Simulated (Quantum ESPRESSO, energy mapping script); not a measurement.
# CrPdO2: energy mapping under PBE+U (3.5 eV), QE, GBRV (isotropic strain to volume × 0.94), part 2 of 2

Wanted: the magnetic order of CrPdO2, its couplings and an estimate of its ordering temperature, by PBE+U (3.5 eV), QE, GBRV.

PBE with U = 3.5 eV on Cr d, ortho-atomic projectors; plane waves, U on orthogonalised atomic orbitals unless named otherwise, collinear spin, no spin–orbit coupling.

So far. Step 4 (Run 3 (parallel; cell B, 8 atoms)): The run ends ferromagnetic. For each magnetic atom its energy differs from the parallel run of the first cell by 0.02 meV, an error that one common reference would have brought in. Step 5 (Run 4 (compensated +−; cell B, 8 atoms)): The run ends antiferromagnetic, 17.31 meV a magnetic atom below the parallel order of its cell (energies taken at zero occupation width, not the printed F).

**6. Run 5 (parallel; cell C, 8 atoms)**

Level of this step: PBE with U = 3.5 eV on Cr d, ortho-atomic projectors, GBRV potentials (Quantum ESPRESSO).

A new cell needs its own zero of energy.

This run holds the same structure in another cell (b 4.995 → 2.884 Å, c 6.127 → 11.910 Å, α 97.8 → 83.0°, β 103.6 → 83.0°, γ 90.0 → 60.0°).

The input, pw.in:

```
&control
  calculation = 'scf'
  prefix = 'pw'
  outdir = './tmp/'
  pseudo_dir = './pseudo/'
  verbosity = 'low'
/
&system
  ibrav = 0
  nat = 8
  ntyp = 3
  ecutwfc = 45
  ecutrho = 360
  nbnd = 64
  occupations = 'smearing'
  smearing = 'fd'
  degauss = 0.00367493
  nspin = 2
  starting_magnetization(1) = 0.2143
/
&electrons
  conv_thr = 2.0e-08
  electron_maxstep = 120
  mixing_beta = 0.3
  mixing_mode = 'plain'
/
ATOMIC_SPECIES
  Cr 51.9961 Cr.upf
  Pd 106.4200 Pd.upf
  O 15.9990 O.upf
CELL_PARAMETERS angstrom
  1.44200589 -2.49762747 0.00000000
  2.88401179 0.00000000 0.00000000
  1.44200589 -0.83254249 11.79303662
ATOMIC_POSITIONS crystal
  Cr 0.75000000 0.75000000 0.75000000
  Cr 0.25000000 0.25000000 0.25000000
  Pd 0.00000000 0.00000000 0.00000000
  Pd 0.50000000 0.50000000 0.50000000
  O 0.55566295 0.55566295 0.33301114
  O 0.05566296 0.05566296 0.83301114
  O 0.94433705 0.94433705 0.16698886
  O 0.44433704 0.44433704 0.66698886
K_POINTS automatic
  12 12 12 0 0 0
HUBBARD {ortho-atomic}
U Cr-3d 3.5
```

The run is started by

```console
> OMP_NUM_THREADS=1 mpirun -n 8 pw.x -nk 8 -in pw.in > pw.out
```

The log of the run:

```text
[banner, memory and clock lines left out]
Program PWSCF v.7.5 starts
[...]
unit-cell volume          =     573.2538 (a.u.)^3
     number of atoms/cell      =            8
[...]
number of electrons       =        84.00
     number of Kohn-Sham states=           64
     kinetic-energy cutoff     =      45.0000  Ry
     charge density cutoff     =     360.0000  Ry
[...]
The total energy is F=E-TS. E is the sum of the following terms:
     one-electron contribution =    -298.96051217 Ry
     hartree contribution      =     205.56042063 Ry
     xc contribution           =    -137.52146129 Ry
     ewald contribution        =    -646.82803338 Ry
     Hubbard energy            =       0.25473196 Ry
     total magnetization       =     5.76 Bohr mag/cell
     absolute magnetization    =     6.27 Bohr mag/cell
     convergence has been achieved in  20 iterations
[key lines of the parts left out:]
!    total energy              =    -877.49575298 Ry
the Fermi energy is    14.5898 ev
```

The job ended after 4.8 min (8 MPI ranks of Arm Neoverse V2, shared host; peak memory 2.3 GiB; 38 min of CPU time).

The run ends ferromagnetic. For each magnetic atom its energy differs from the parallel run of the first cell by -0.86 meV, an error that one common reference would have brought in.

**7. Order 6: compensated +−, cell C of 8 atoms**

This order reverses 0 of the 6 neighbours at 2.88 Å and 6 of the 6 neighbours at 6.13 Å, counted for an average magnetic atom.

pw.in: that of step 6 with these lines changed.

```diff
@@ -10,6 +10,6 @@
   nat = 8
-  ntyp = 3
+  ntyp = 4
   ecutwfc = 45
   ecutrho = 360
-  nbnd = 64
+  nbnd = 61
   occupations = 'smearing'
@@ -19,2 +19,3 @@
   starting_magnetization(1) = 0.2143
+  starting_magnetization(2) = -0.2143
 /
@@ -27,3 +28,4 @@
 ATOMIC_SPECIES
-  Cr 51.9961 Cr.upf
+  Cr1 51.9961 Cr.upf
+  Cr2 51.9961 Cr.upf
   Pd 106.4200 Pd.upf
@@ -35,4 +37,4 @@
 ATOMIC_POSITIONS crystal
-  Cr 0.75000000 0.75000000 0.75000000
-  Cr 0.25000000 0.25000000 0.25000000
+  Cr1 0.75000000 0.75000000 0.75000000
+  Cr2 0.25000000 0.25000000 0.25000000
   Pd 0.00000000 0.00000000 0.00000000
@@ -46,2 +48,3 @@
 HUBBARD {ortho-atomic}
-U Cr-3d 3.5
+U Cr1-3d 3.5
+U Cr2-3d 3.5
```

The log of the run:

```text
[banner, memory and clock lines left out]
Program PWSCF v.7.5 starts
[...]
unit-cell volume          =     573.2538 (a.u.)^3
     number of atoms/cell      =            8
[...]
number of electrons       =        84.00
     number of Kohn-Sham states=           61
     kinetic-energy cutoff     =      45.0000  Ry
     charge density cutoff     =     360.0000  Ry
[...]
The total energy is F=E-TS. E is the sum of the following terms:
     one-electron contribution =    -298.95034915 Ry
     hartree contribution      =     205.54813231 Ry
     xc contribution           =    -137.51902378 Ry
     ewald contribution        =    -646.82803338 Ry
     Hubbard energy            =       0.25504968 Ry
     total magnetization       =     0.00 Bohr mag/cell
     absolute magnetization    =     6.15 Bohr mag/cell
     convergence has been achieved in  20 iterations
[key lines of the parts left out:]
!    total energy              =    -877.49545606 Ry
the Fermi energy is    14.5912 ev
```

The job ended after 4.7 min (8 MPI ranks; peak memory 2.3 GiB; 37 min of CPU time).

The run ends antiferromagnetic, 3.15 meV a magnetic atom above the parallel order of its cell (energies taken at zero occupation width, not the printed F).

**8. Mapping onto a Heisenberg model**

Each energy difference is a sum of couplings weighted by the pairs that the order reverses. A few near shells are fitted to the differences by least squares. Energies are those extrapolated to zero occupation width, not the free energies F.

Energies from the parallel order of the same cell:

```csv
order,atoms,energy (meV a magnetic atom),moments (μB),moments kept as typed,"opposed neighbours at 2.88, 6.13 Å"
parallel in cell A,8,0.00,2.41,yes,"0, 0"
compensated +− in cell A,8,-14.82,2.38,yes,"4, 4"
parallel in cell B,8,0.00,2.41,yes,"0, 0"
compensated +− in cell B,8,-17.31,2.37,yes,"4, 2"
parallel in cell C,8,0.00,2.41,yes,"0, 0"
compensated +− in cell C,8,3.15,2.41,yes,"0, 6"
```

Fitted to E = −Σ J e·e over ordered pairs of unit vectors (J > 0 favours parallel moments):

```csv
pair,distance (Å),neighbours,J (meV)
Cr–Cr,2.88,6,-2.22
Cr–Cr,6.13,6,0.282
```

These orders cannot tell some unfitted shells from fitted ones: the value at 2.88 Å holds J(2.88) + J(5.00) + 2 J(7.63) and the value at 6.13 Å holds J(6.13) + 2 J(7.36); other unfitted shells add to the values wholly or in part. No temperature is drawn.

Adding the shell at 6.77 Å gives -2.2, 0.35 and -0.090 meV, an exact solve that tests nothing.

The script's first fit took in one more shell; these couplings were computed anew from the same energies.

**9. Beside the first set of runs**

The first set of orders, under PBE+U (3.5 eV), QE, GBRV, isotropic strain to volume × 1, took 3.1 h of CPU time summed over its finished orders (seed run apart), these 2.9 h.

```csv
quantity,this set,first set
"J at 2.88 Å (2.94 Å in the first set), meV",-2.22,-1.27
"J at 6.13 Å (6.25 Å in the first set), meV",0.282,0.273
```

The coupling that led in the first set goes from -1.27 to -2.22 meV.

**10. What came out**

| Item | Value |
| --- | --- |
| lowest order tried | compensated +− in cell B |
| largest fitted value (a combination of shells), Cr–Cr at 2.88 Å | -2.22 meV |

In words: Of the orders tried, CrPdO2 (isotropic strain to volume × 0.94) prefers the order “compensated +− in cell B” under PBE+U (3.5 eV), QE, GBRV, with 4 of 6 neighbours at 2.88 Å and 2 of 6 neighbours at 6.13 Å opposed. Orders that were not tried, spirals among them, may lie lower. The largest fitted value is -2.2 meV, at 2.88 Å. It is a combination of shells that these orders cannot split, so neither its size nor its sign can be laid on that pair alone. The orders also reverse pairs at 5.00 and 6.77 Å, which are not fitted, so the fitted values hold their part too. No fitted order reverses the pairs at 5.77 Å, so their coupling is unknown and is set to zero in the model. With 3 differences for 2 couplings the fit misses by 0.68 meV at most, a small part of the spread. Taking in the shell at 6.77 Å as well gives -2.2, 0.35 and -0.090 meV. The shorter fit, which has an equation to spare, is the one used. In the fitted orders moments change by up to 1.5 % against the parallel run of the same cell, so their size stays put. Every order is gapless on its mesh at this level. In a metal exchange reaches farther, and a short model of fixed moments is less apt; where the compound is in fact an insulator, these couplings come from a wrongly metallic state. With a near shell that the orders cannot separate, no temperature is given.

[Logs and program files are shortened in this print: banners, set-up blocks, solver, clock and traceback lines can be left out without a mark of their own.]

[Logs are printed without paths, hosts, clocks, repeated set-up lines and the standing remarks that a program may print on its own settings, such as how far it seeks lower states.]

[Hosts, paths, dates, database ids (printed as entryN), source tags and the programs' standing remarks are cut or masked in the printed files.]

[Where a cell is said to come from a database of computed structures, the database is the Materials Project.]
